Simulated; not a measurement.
## The antisite Al_N in AlN (F-43m) at charge +2

Aim: the structure, spin and electronic states of Al_N in AlN (F-43m) with charge +2. The model is a cell of 54 host atoms with 1 N taken out and 1 Al put in.

Main program and level: unnamed code; plane-wave PAW DFT, r2SCAN; relaxation and single points of a defect supercell at fixed charge in a uniform background.

## Step 1: Starting point

The cell holds 54 atoms: 28 Al and 26 N. Cell: a = 9.270 Å, b = 9.270 Å, c = 9.270 Å, α = 60.0°, β = 60.0°, γ = 60.0°. It derives from AlN (space group F-43m). Nearest the centre at fractional (0.417, 0.417, 0.417): Al28 at 0.00 Å, Al27 at 1.89 Å, Al45 at 1.89 Å, Al33 at 1.89 Å, Al29 at 1.89 Å, N40 at 3.09 Å, N44 at 3.09 Å, N34 at 3.09 Å. The cell carries charge +2.

Coordinates:

```xyz
54
Lattice="0.0000 6.5546 6.5546 6.5546 0.0000 6.5546 6.5546 6.5546 0.0000" Properties=species:S:1:pos:R:3 pbc="T T T"
Al    0.0000    0.0000    0.0000
N     1.0924    1.0924    1.0924
Al    2.1849    2.1849    0.0000
N     3.2773    3.2773    1.0924
Al    4.3698    4.3698    0.0000
N     5.4622    5.4622    1.0924
Al    2.1849    0.0000    2.1849
N     3.2773    1.0924    3.2773
Al    4.3698    2.1849    2.1849
N     5.4622    3.2773    3.2773
Al    6.5546    4.3698    2.1849
N     7.6471    5.4622    3.2773
Al    4.3698    0.0000    4.3698
N     5.4622    1.0924    5.4622
Al    6.5546    2.1849    4.3698
N     7.6471    3.2773    5.4622
Al    8.7395    4.3698    4.3698
N     9.8320    5.4622    5.4622
Al    0.0000    2.1849    2.1849
N     1.0924    3.2773    3.2773
Al    2.1849    4.3698    2.1849
N     3.2773    5.4622    3.2773
Al    4.3698    6.5546    2.1849
N     5.4622    7.6471    3.2773
Al    2.1849    2.1849    4.3698
N     3.2773    3.2773    5.4622
Al    4.3698    4.3698    4.3698
Al    5.4622    5.4622    5.4622
Al    6.5546    6.5546    4.3698
N     7.6471    7.6471    5.4622
Al    4.3698    2.1849    6.5546
N     5.4622    3.2773    7.6471
Al    6.5546    4.3698    6.5546
N     7.6471    5.4622    7.6471
Al    8.7395    6.5546    6.5546
N     9.8320    7.6471    7.6471
Al    0.0000    4.3698    4.3698
N     1.0924    5.4622    5.4622
Al    2.1849    6.5546    4.3698
N     3.2773    7.6471    5.4622
Al    4.3698    8.7395    4.3698
N     5.4622    9.8320    5.4622
Al    2.1849    4.3698    6.5546
N     3.2773    5.4622    7.6471
Al    4.3698    6.5546    6.5546
N     5.4622    7.6471    7.6471
Al    6.5546    8.7395    6.5546
N     7.6471    9.8320    7.6471
Al    4.3698    4.3698    8.7395
N     5.4622    5.4622    9.8320
Al    6.5546    6.5546    8.7395
N     7.6471    7.6471    9.8320
Al    8.7395    8.7395    8.7395
N     9.8320    9.8320    9.8320
```

Screening for the image-charge correction: ε∞ = 4.64, ε0 = 8.52, computed on the host (DFPT, PBEsol, on the r2SCAN cell), and a cell off the functional's own equilibrium shifts the ionic part.

The cell's shortest repeat is 9.3 Å.

Spin is on, and the cell's moment is fixed at 2 μB.

## Step 2: Relaxation, r2SCAN

Each atom starts 0.05 Å or so off its site in a random direction: a symmetric start keeps its symmetry, and would miss off-centre moves and Jahn–Teller distortions. Forces are taken at one point at (¼, ¼, ¼). The cell holds 2 electrons fewer than the neutral one, with a uniform background that keeps it neutral on the whole. The moment is locked at 2 μB to get this spin state; other moments, where tried, are runs of their own.

Input file qp2_M2.relax/input.yaml:

```yaml
crystal:
  lattice:
    - [0.0, 2.18487925, 2.18487925]
    - [2.18487925, 0.0, 2.18487925]
    - [2.18487925, 2.18487925, 0.0]
  atoms:
    - { symbol: Al, position: [0.0, 0.0, 0.0] }
    - { symbol: "N", position: [0.25, 0.25, 0.25] }
  supercell: [3, 3, 3]
  defects: [{ substitution: { at: 27, symbol: Al } }]
total_charge: 2
basis:
  ecutwfc: 500
  xc_grid: 2
hamiltonian:
  xc: r2scan
kpoints:
  mp_grid: { grid: [1, 1, 1], shift: [0.25, 0.25, 0.25] }
magnetization:
  spin_polarized: true
  initial_magnetization: 2
  spin_locking: { lock_magnetization: hard }
scf:
  occupations: { method: fixed }
  max_iter: 80
output:
  forces: true
  charged_corrections: { epsilon: 4.64, static_epsilon: 8.52 }
relax:
  f_tol: 0.02
  max_steps: 80
  random_displacement: { amplitude: 0.05, seed: 9928 }
checkpoint:
  write: "../qp2_M2.relax.run"
  compress: false
  write_wavefunctions: true
  write_every: 100000
```

The run is started by

```console
$ dft run input.yaml --threads 4 --pin off --max-ram 7536MiB --backend cpu --events-out ev --progress --plain --runs-dir out
```

Numbers of over 12 decimals in the logs are rounded to 6 here.

The log of the run:

```text
[... repeated set-up lines and file paths are left out, and long positions are rounded to six places ...]
Warning: This run holds its total moment fixed (magnetization.spin_locking.lock_magnetization: hard) and mixes its density by anderson or broyden (scf.mixing.algorithm, typed or taken by auto). [...]
Engine: dft, aarch64-unknown-linux-gnu
Pseudopotentials: kind: paw
Pseudopotential: Al, paw, valence charge 3, recommended cutoff 500 eV (meta_gga), Al.paw
Pseudopotential: N, paw, valence charge 5, recommended cutoff 500 eV (meta_gga), N.paw
Functional definition: r2SCAN
  parameter k0 = 0.174
  parameter k1 = 0.065
  parameter a1 = 4.9479
  exchange = r2scan_x(k0 = k0, k1 = k1, a1 = a1)
  correlation = r2scan_c
Crystal: 54 atoms, lattice volume = 563.217 Å³
Basis set: ecut = 500 eV, 14331 PW (Γ), exchange–correlation on 144×144×144 points (8 copies of the dense FFT grid, shifted against one another)
Bands: 161, of which v1, the nominal top of the filled ones, is band 106 counted from 1 (105 counted from 0)
Symmetry: 1 space group operations
k-points: 1
Non-local potential: Al, projectors of the file, l = 0: 2, l = 1: 2, l = 2: 1
Non-local potential: N, projectors of the file, l = 0: 2, l = 1: 2, l = 2: 1
PAW form: soft (Blöchl's): semilocal exchange-correlation on the pseudo side does not see the compensation charge
PAW frozen core: Al, regenerated for the run's functional (the file was generated under x = pbe(κ = 0.804, μ = 0.219515), c = pbe(β = 0.066725))
PAW frozen core: N, regenerated for the run's functional (the file was generated under x = pbe(κ = 0.804, μ = 0.219515), c = pbe(β = 0.066725))
PAW one-centre angular grid: Al, 302 points (default); XC on 160 Gauss nodes
PAW one-centre angular grid: N, 302 points (default); XC on 160 Gauss nodes
Initial density: superposition of atomic densities (chi_scale 0.1, normalization cell, long waves kept (reshape's long-wave potential 0.31 eV rms))
Starting moments: Σ|m| = 2 μB on 54 of 54 sites
Initial wavefunctions: pseudopotential atomic-orbital guess
Functional: x = r2scan, c = r2scan; τ floored in thin density (d = 2e-4 eV/Å³)
SCF iter   1: F=—  HF=-25246.359792 eV  |F-HF|=—  |Δ(HF+E_count)|=         —  Δρ=7.02e-2 (↑7.00e-2 ↓7.02e-2)  dr2=1.35e2  dr2_τ=3.89e0  dr2_m=2.39e-1  M=2.000 μB ∫|m|=2.015 μB  β_m=1.20  ethr=3.10e-3  ⟨swp⟩=5.0  Hψ=1072  notcnv=0  defer=101
preconditioner: auto → Resta (q_TF=auto, 2.318 Å⁻¹)  ε∞=3.3  [insulator: Δε(μ)=0.259 eV  Ē_g=14.995 eV  n_scr=112 (ndim 8)  ℏωp=22.8 eV  f_vac=0.000  ε∞_Penn≈3.3]
spin=Collinear: Resta preconditioning applied to the charge; magnetization (m = ρ↑ − ρ↓) channel mixes plain (no charge-response kernel on spin).
SCF iter   2: F=—  HF=-25219.848904 eV  |F-HF|=—  |Δ(HF+E_count)|=    2.65e1  Δρ=3.57e-2 (↑3.57e-2 ↓3.52e-2)  dr2=3.56e1  dr2_τ=3.49e-1  dr2_m=5.11e-3  M=2.000 μB ∫|m|=2.257 μB  β_m=1.20  ethr=3.10e-3  ⟨swp⟩=3.0  Hψ=563  notcnv=0  defer=104  κ⁻¹=1.0e0(r=1)
SCF iter   3: F=—  HF=-25215.444933 eV  |F-HF|=—  |Δ(HF+E_count)|=    4.40e0  Δρ=1.80e-2 (↑1.78e-2 ↓1.80e-2)  dr2=5.14e0  dr2_τ=4.81e-2  dr2_m=3.11e-3  M=2.000 μB ∫|m|=2.345 μB  β_m=1.20  ethr=3.10e-3  ⟨swp⟩=2.0  Hψ=497  notcnv=0  defer=105  κ⁻¹=6.3e-2(r=2)
SCF iter   4: F=—  HF=-25215.923277 eV  |F-HF|=—  |Δ(HF+E_count)|=   4.78e-1  Δρ=1.17e-2 (↑1.17e-2 ↓1.17e-2)  dr2=1.72e0  dr2_τ=2.33e-2  dr2_m=8.85e-4  M=2.000 μB ∫|m|=2.304 μB  β_m=1.20  ethr=2.43e-3  ⟨swp⟩=2.0  Hψ=285  notcnv=0  defer=105  κ⁻¹=9.2e-3(r=3)
SCF iter   5: F=—  HF=-25216.134824 eV  |F-HF|=—  |Δ(HF+E_count)|=   2.12e-1  Δρ=2.79e-3 (↑2.79e-3 ↓2.77e-3)  dr2=1.41e-1  dr2_τ=1.71e-3  dr2_m=3.88e-4  M=2.000 μB ∫|m|=2.243 μB  β_m=1.20  ethr=8.10e-4  ⟨swp⟩=2.5  Hψ=387  notcnv=0  defer=105  κ⁻¹=3.8e-4(r=4)
SCF iter   6: F=—  HF=-25216.137428 eV  |F-HF|=—  |Δ(HF+E_count)|=   2.60e-3  Δρ=9.75e-4 (↑9.75e-4 ↓9.50e-4)  dr2=1.60e-2  dr2_τ=2.51e-4  dr2_m=4.63e-4  M=2.000 μB ∫|m|=2.242 μB  β_m=1.20  ethr=6.64e-5  ⟨swp⟩=3.0  Hψ=446  notcnv=0  defer=106  κ⁻¹=2.0e-4(r=5)
SCF iter   7: F=—  HF=-25216.143901 eV  |F-HF|=—  |Δ(HF+E_count)|=   6.47e-3  Δρ=5.05e-4 (↑4.83e-4 ↓5.05e-4)  dr2=3.00e-3  dr2_τ=5.04e-5  dr2_m=3.21e-5  M=2.000 μB ∫|m|=2.241 μB  β_m=1.20  ethr=7.55e-6  ⟨swp⟩=2.5  Hψ=445  notcnv=0  defer=106  κ⁻¹=3.1e-5(r=6)
SCF iter   8: F=—  HF=-25216.144297 eV  |F-HF|=—  |Δ(HF+E_count)|=   3.96e-4  Δρ=3.05e-4 (↑3.02e-4 ↓3.05e-4)  dr2=1.06e-3  dr2_τ=1.84e-5  dr2_m=8.22e-6  M=2.000 μB ∫|m|=2.242 μB  β_m=1.20  ethr=1.41e-6  ⟨swp⟩=2.0  Hψ=385  notcnv=0  defer=106  κ⁻¹=7.2e-6(r=7)
SCF iter   9: F=—  HF=-25216.144648 eV  |F-HF|=—  |Δ(HF+E_count)|=   3.51e-4  Δρ=1.06e-4 (↑1.06e-4 ↓1.02e-4)  dr2=1.87e-4  dr2_τ=1.91e-6  dr2_m=4.07e-6  M=2.000 μB ∫|m|=2.244 μB  β_m=1.20  ethr=4.98e-7  ⟨swp⟩=2.0  Hψ=385  notcnv=0  defer=106  κ⁻¹=1.1e-6(r=8)
SCF iter  10: F=—  HF=-25216.144721 eV  |F-HF|=—  |Δ(HF+E_count)|=   7.28e-5  Δρ=6.93e-5 (↑6.93e-5 ↓3.92e-5)  dr2=7.06e-5  dr2_τ=3.46e-7  dr2_m=2.81e-6  M=2.000 μB ∫|m|=2.244 μB  β_m=1.20  ethr=8.80e-8  ⟨swp⟩=2.0  Hψ=423  notcnv=0  defer=106  κ⁻¹=6.2e-7(r=8)
SCF iter  11: F=—  HF=-25216.144730 eV  |F-HF|=—  |Δ(HF+E_count)|=   9.22e-6  Δρ=5.53e-5 (↑5.53e-5 ↓3.23e-5)  dr2=4.98e-5  dr2_τ=1.67e-7  dr2_m=1.30e-6  M=2.000 μB ∫|m|=2.245 μB  β_m=1.20  ethr=3.33e-8  ⟨swp⟩=2.5  Hψ=369  notcnv=0  defer=106  κ⁻¹=1.2e-6(r=8)
SCF iter  12: F=—  HF=-25216.144722 eV  |F-HF|=—  |Δ(HF+E_count)|=   7.95e-6  Δρ=2.46e-5 (↑2.02e-5 ↓2.46e-5)  dr2=9.89e-6  dr2_τ=7.78e-8  dr2_m=2.33e-7  M=2.000 μB ∫|m|=2.247 μB  β_m=1.20  ethr=4.72e-9  ⟨swp⟩=2.0  Hψ=987  notcnv=0  κ⁻¹=1.3e-6(r=8)
SCF iter  13: F=—  HF=-25216.144722 eV  |F-HF|=—  |Δ(HF+E_count)|=   2.61e-7  Δρ=1.49e-5 (↑1.49e-5 ↓1.22e-5)  dr2=2.15e-6  dr2_τ=2.88e-8  dr2_m=4.60e-7  M=2.000 μB ∫|m|=2.247 μB  β_m=1.20  ethr=4.67e-9  ⟨swp⟩=3.0  Hψ=748  notcnv=0  κ⁻¹=7.8e-6(r=8)
SCF iter  14: F=—  HF=-25216.144728 eV  |F-HF|=—  |Δ(HF+E_count)|=   5.94e-6  Δρ=8.98e-6 (↑8.98e-6 ↓4.88e-6)  dr2=6.99e-7  dr2_τ=7.72e-9  dr2_m=1.47e-7  M=2.000 μB ∫|m|=2.247 μB  β_m=1.20  ethr=1.01e-9  ⟨swp⟩=4.0  Hψ=874  notcnv=0  κ⁻¹=2.5e-5(r=8)
SCF iter  15: F=-25216.144729 eV  HF=-25216.144729 eV  |F-HF|=4.52e-8  |Δ(HF+E_count)|=   1.26e-6  Δρ=6.43e-6 (↑6.43e-6 ↓3.77e-6)  dr2=4.11e-7  dr2_τ=4.77e-9  dr2_m=5.57e-8  M=2.000 μB ∫|m|=2.246 μB  ethr=3.30e-10  ⟨swp⟩=3.5  Hψ=719  notcnv=0
SCF 1 converged in 15 iterations: F = -25216.144729 eV  dr2 = 4.11e-7
  greatest PAW one-centre occupation: 0.799 electrons in one spin orbital (limit 2), on the N atom at site 39 (counted from 0), in its partial waves of l = 0
[...]
SCF iter   6: F=—  HF=-25229.271011 eV  |F-HF|=—  |Δ(HF+E_count)|=   1.52e-4  Δρ=3.51e-5 (↑3.51e-5 ↓2.89e-5)  dr2=2.27e-5  dr2_τ=1.05e-7  dr2_m=1.43e-6  M=2.000 μB ∫|m|=2.173 μB  β_m=1.20  ethr=4.13e-8  ⟨swp⟩=2.5  Hψ=488  notcnv=0  defer=101  κ⁻¹=9.2e-4(r=5)
SCF iter   7: F=—  HF=-25229.271021 eV  |F-HF|=—  |Δ(HF+E_count)|=   9.79e-6  Δρ=2.30e-5 (↑2.30e-5 ↓1.83e-5)  dr2=1.02e-5  dr2_τ=4.56e-8  dr2_m=3.92e-7  M=2.000 μB ∫|m|=2.173 μB  β_m=1.20  ethr=1.07e-8  ⟨swp⟩=2.5  Hψ=409  notcnv=0  defer=103  κ⁻¹=6.4e-4(r=6)
SCF iter   8: F=—  HF=-25229.271023 eV  |F-HF|=—  |Δ(HF+E_count)|=   2.30e-6  Δρ=9.21e-6 (↑8.43e-6 ↓9.21e-6)  dr2=1.22e-6  dr2_τ=1.09e-8  dr2_m=8.74e-8  M=2.000 μB ∫|m|=2.173 μB  β_m=1.20  ethr=4.81e-9  ⟨swp⟩=2.5  Hψ=513  notcnv=0  defer=103  κ⁻¹=1.2e-4(r=7)
SCF iter   9: F=—  HF=-25229.271024 eV  |F-HF|=—  |Δ(HF+E_count)|=   9.56e-7  Δρ=4.47e-6 (↑4.47e-6 ↓4.02e-6)  dr2=3.25e-7  dr2_τ=2.01e-9  dr2_m=2.01e-8  M=2.000 μB ∫|m|=2.173 μB  β_m=1.20  ethr=5.77e-10  ⟨swp⟩=3.0  Hψ=436  notcnv=0  defer=103  κ⁻¹=2.7e-5(r=8)
SCF iter  10: F=—  HF=-25229.271025 eV  |F-HF|=—  |Δ(HF+E_count)|=   2.14e-7  Δρ=2.69e-6 (↑2.69e-6 ↓2.22e-6)  dr2=1.12e-7  dr2_τ=7.22e-10  dr2_m=7.33e-9  M=2.000 μB ∫|m|=2.173 μB  β_m=1.20  ethr=4.72e-11  ⟨swp⟩=4.0  Hψ=914  notcnv=0  κ⁻¹=1.8e-5(r=8)
SCF iter  11: F=—  HF=-25229.271025 eV  |F-HF|=—  |Δ(HF+E_count)|=   1.04e-7  Δρ=1.27e-6 (↑1.27e-6 ↓1.07e-6)  dr2=2.75e-8  dr2_τ=1.77e-10  dr2_m=1.68e-9  M=2.000 μB ∫|m|=2.173 μB  β_m=1.20  ethr=4.72e-11  ⟨swp⟩=4.0  Hψ=914  notcnv=0  κ⁻¹=4.2e-6(r=8)
SCF iter  12: F=-25229.271025 eV  HF=-25229.271025 eV  |F-HF|=2.62e-9  |Δ(HF+E_count)|=   2.23e-8  Δρ=5.58e-7 (↑5.58e-7 ↓5.38e-7)  dr2=5.99e-9  dr2_τ=4.02e-11  dr2_m=1.64e-10  M=2.000 μB ∫|m|=2.173 μB  ethr=1.30e-11  ⟨swp⟩=3.5  Hψ=755  notcnv=0
SCF 35 converged in 12 iterations: F = -25229.271025 eV  dr2 = 5.99e-9
relax step  35: F+E_penalty+E_count = -25229.27102470 eV  Δ(F+E_penalty+E_count) = -3.860e-4 eV  max|allowed force component| = 1.157e-2 eV/Å  Δτ_max = 0.0127 Å  (12 SCF iters, accepted)
NSCF: frozen V_eff on 1 k-points
the band table was solved once a step of the walk had ended and its energy, with any forces and stress, was formed, with the checks that follow a solve (1925 applications of the Hamiltonian). They found nothing against the state; [...]
iter 1 solved again at ethr=2.82e-12 eV; its pass at ethr=3.10e-3 eV (dr2=5.98e-9 eV) is discarded
SCF iter   1: F=—  HF=-25229.271025 eV  |F-HF|=—  |Δ(HF+E_count)|=         —  Δρ=5.58e-7 (↑5.58e-7 ↓5.38e-7)  dr2=5.98e-9  dr2_τ=4.01e-11  dr2_m=1.64e-10  M=2.000 μB ∫|m|=2.173 μB  β_m=1.20  ethr=2.82e-12  ⟨swp⟩=2.0  Hψ=1109  notcnv=0
SCF iter   2: F=-25229.271025 eV  HF=-25229.271025 eV  |F-HF|=1.55e-9  |Δ(HF+E_count)|=   2.51e-9  Δρ=3.97e-7 (↑3.97e-7 ↓3.88e-7)  dr2=3.35e-9  dr2_τ=1.75e-11  dr2_m=2.41e-11  M=2.000 μB ∫|m|=2.173 μB  ethr=2.82e-12  ⟨swp⟩=3.0  Hψ=544  notcnv=0
SCF 36 converged in 2 iterations: F = -25229.271025 eV  dr2 = 3.35e-9
NSCF: frozen V_eff on 1 k-points
the band table was solved once a step of the walk had ended and its energy, with any forces and stress, was formed, with the checks that follow a solve (1273 applications of the Hamiltonian). They found nothing against the state; [...]
SCF converged after 2 iterations
Stability not checked: this state was not tested for a lower state beside it, because the mixer in use, unlike msr1, does not test its closes by its own steps (another_mixer; see scf.mixing.algorithm and scf.lower_state_search)
Magnetization: 2.0000 μB (107.0000 up, 105.0000 down)
Absolute magnetization: 2.1831 μB (∫|ρ↑−ρ↓|, with the PAW one-centre terms)
Spin contamination: 0.0183 ħ² per cell (⟨S²⟩ above its minimum at these occupations)
Per-site moments (μB) at R_I (Å): [(0.000506465, 0.775807), (0.000425112, 0.775805), (0.00169049, 0.767942), [... 51 left out ...]
Free energy (F): -25229.271025 eV
Harris-Foulkes:  -25229.271025 eV  (|F-HF|=1.55e-9)
Internal energy: -25229.271025 eV  (E = F + TS)
E sigma→0 (E₀):  -25229.271025 eV
Fermi energy:    9.987392 (↑ 9.987392, ↓ 6.887091) eV
--- Per-component energies (eV) ---
  E_band       = 335.304630
  E_kinetic    = 4222.596537
  E_local      = -6008.764096  (includes V_loc(G=0)·N_el)
  E_nonlocal   = 1430.288302
  E_hartree    = 2142.907025
  E_xc         = -2631.423759
  E_vxc        = -3142.526079  (∫ρ·V_xc dr)
  E_paw        = -16611.800580  (= ΣΔE_a)
  E_vpaw       = -619.859475  (= ΣTr[D̂ρ^β])
  E_aug_tail   = 0.000433  (compensation charges beyond the density's cutoff)
  E_vtau       = 167.754994  (kinetic-family band-sum trace: ∫τ·v_τ [+ j·A + Jᵃ·Aᵃ] dr)
  E_ewald      = -7770.623183
  E_core_change = -2.451705  (= ΣΔE_core)
  E_smearing   = -0.000000  (= −TS)
  E_closure    = 0.000000  (closes the sum)
  E_deformation_potential = 34.891898  (in the stress; not in F)
  Σ components = -25229.271025   (vs F -25229.271025, Δ=0.00e0)
--- Forces (eV/Å), atoms counted from 1 ---
  atom   1  Al     0.00564671     0.00236970     0.00193822
  atom   2  N      0.00198652     0.00124481    -0.00011012
  [... 7 atoms left out ...]
  atom  10  N     -0.00154360     0.00334027    -0.00065811
  [... 11 atoms left out ...]
  atom  22  N      0.00054745    -0.00282754    -0.00480527
  [... 4 atoms left out ...]
  atom  27  Al    -0.00121042     0.00459409     0.00231902
  atom  28  Al    -0.00771915     0.00039545     0.00542938
  atom  29  Al     0.00882468    -0.00717503    -0.00136647
  atom  30  N      0.00587311     0.00006708    -0.00214336
  [... 1 atom left out ...]
  atom  32  N     -0.00090209    -0.00119969    -0.00524724
  atom  33  Al     0.00267237    -0.00752972    -0.00378803
  atom  34  N     -0.00295565    -0.00109053    -0.00394527
  [... 10 atoms left out ...]
  atom  45  Al    -0.00013793     0.00557283    -0.00299289
  [... 9 atoms left out ...]
  max |Σ_I F_I| component: 3.00e-2 eV/Å
--- Charged-cell corrections in eV (Makov–Payne, q = +2.000 e, ε = 8.520) ---
  F (periodic)     = -25229.271025  (uncorrected; the corrections below are reported, never added to it)
  E_corr1          = +1.182197  (monopole, q²α_M/2εL)
  F Makov-Payne    = -25228.088828  (F + E_corr1; no measured alignment; for a localised charge, not one spread in a band: unchecked)
  no potential alignment in this run, which stands beside a crystal: run the host's input off dft write-host-input, and read the two finished runs by dft place-levels (neither reads a slab, a wire or a sheet, whose cell leaves a vacuum)
--- Band table (eV) ---
  k-point 0 ↑: bands = ["-9.1050", "-8.4143", "-8.0360", "-7.9401", [... 153 left out ...] "18.3699", "18.4553", "18.5591", "18.7110"]
  k-point 0 ↓: bands = ["-9.0305", "-8.3566", "-7.9726", "-7.8788", [... 153 left out ...] "18.4591", "18.5048", "18.6262", "18.7785"]
--- Relaxed structure (35 steps of the walk, 30 accepted, 0 SCFs on fresh bases) ---
  F+E_penalty+E_count = -25229.27102470 eV   max|allowed force component| = 1.157e-2 eV/Å
  atoms:
    - { symbol: Al, position: [-0.001868, 0.003605, -0.002218] }
    - { symbol: N, position: [0.082044, 0.088151, 0.080239] }
    [... 7 atoms left out ...]
    - { symbol: N, position: [0.070518, 0.424184, 0.416572] }
    [... 11 atoms left out ...]
    - { symbol: N, position: [0.421567, 0.083373, 0.418660] }
    [... 4 atoms left out ...]
    - { symbol: Al, position: [0.308155, 0.347383, 0.318937] }
    - { symbol: Al, position: [0.493317, 0.194048, 0.485684] }
    - { symbol: Al, position: [0.310415, 0.375234, 0.666946] }
    - { symbol: N, position: [0.415503, 0.424680, 0.752833] }
    [... 1 atom left out ...]
    - { symbol: N, position: [0.412860, 0.751569, 0.088578] }
    - { symbol: Al, position: [0.323690, 0.675720, 0.343297] }
    - { symbol: N, position: [0.416481, 0.758267, 0.416790] }
    [... 10 atoms left out ...]
    - { symbol: Al, position: [0.690699, 0.347978, 0.317630] }
    [... 9 atoms left out ...]
```

Elapsed: 11 min, on 4 threads of Arm Neoverse V1, shared host; peak memory 1.8 GiB.

Step by step (22 of 35):

| step | energy less that of the first step (eV) | largest force component (eV/Å) |
| --- | --- | --- |
| 1 | 0.0000 | 10.6009 |
| 3 | -11.0944 | 1.2993 |
| 4 | -11.6093 | 0.2415 |
| 6 | -11.7048 | 0.3528 |
| 7 | -11.8510 | 0.3904 |
| 9 | -12.2440 | 0.6081 |
| 11 | -12.8530 | 0.5034 |
| 12 | -13.0583 | 0.2908 |
| 14 | -13.1031 | 0.2442 |
| 16 | -13.0822 | 0.4741 |
| 17 | -13.1196 | 0.0313 |
| 19 | -13.1201 | 0.0076 |
| 20 | -13.1201 | 0.0051 |
| 22 | -13.1202 | 0.0139 |
| 24 | -13.1215 | 0.0675 |
| 25 | -13.1161 | 0.1836 |
| 27 | -13.0935 | 0.2835 |
| 29 | -13.1242 | 0.0248 |
| 30 | -13.1204 | 0.1180 |
| 32 | -13.1255 | 0.0430 |
| 33 | -13.1259 | 0.0235 |
| 35 | -13.1263 | 0.0116 |

Relaxation steps 16, 25, 27, 30, 34 were tried and not accepted.

The atoms that moved most (Å, from the sites as typed, ahead of the random displacement, the mean shift of all atoms taken out):

```csv
atom,dx,dy,dz,length
Al28,-1.014,0.959,-0.953,1.691
Al29,0.269,-0.144,0.128,0.331
Al27,-0.010,-0.255,-0.069,0.264
Al45,-0.015,0.059,0.257,0.264
Al39,-0.190,-0.003,-0.002,0.190
Al41,0.012,0.154,0.017,0.155
Al23,0.008,-0.020,-0.147,0.148
N24,-0.040,-0.090,0.100,0.140
```

The largest force component ends at 0.0116 eV/Å, within the tolerance of 0.02 eV/Å. The energy fell by 13.13 eV, counted from the randomly displaced start.

Neighbours of Al28 at the end:

```
atom  distance (Å)
 N24         1.876
 N22         1.901
 N40         1.909
Al45         2.313
Al27         2.318
Al29         2.376
Al39         2.460
Al23         2.474
Al41         2.476
```

(Part 1 of 2 ends here.)

[Logs are printed without paths, hosts, clocks, repeated set-up lines and the standing remarks that a program may print on its own settings, such as how far it seeks lower states.]

[Hosts, paths, dates, database ids (printed as entryN), source tags and the programs' standing remarks are cut or masked in the printed files.]

[A defect's name tells the site on which it was built; relaxed atoms can leave that site.]

[For some hosts the program warned that the k-mesh of the response run may be too coarse for force constants and the static dielectric constant; such warnings are not shown here.]
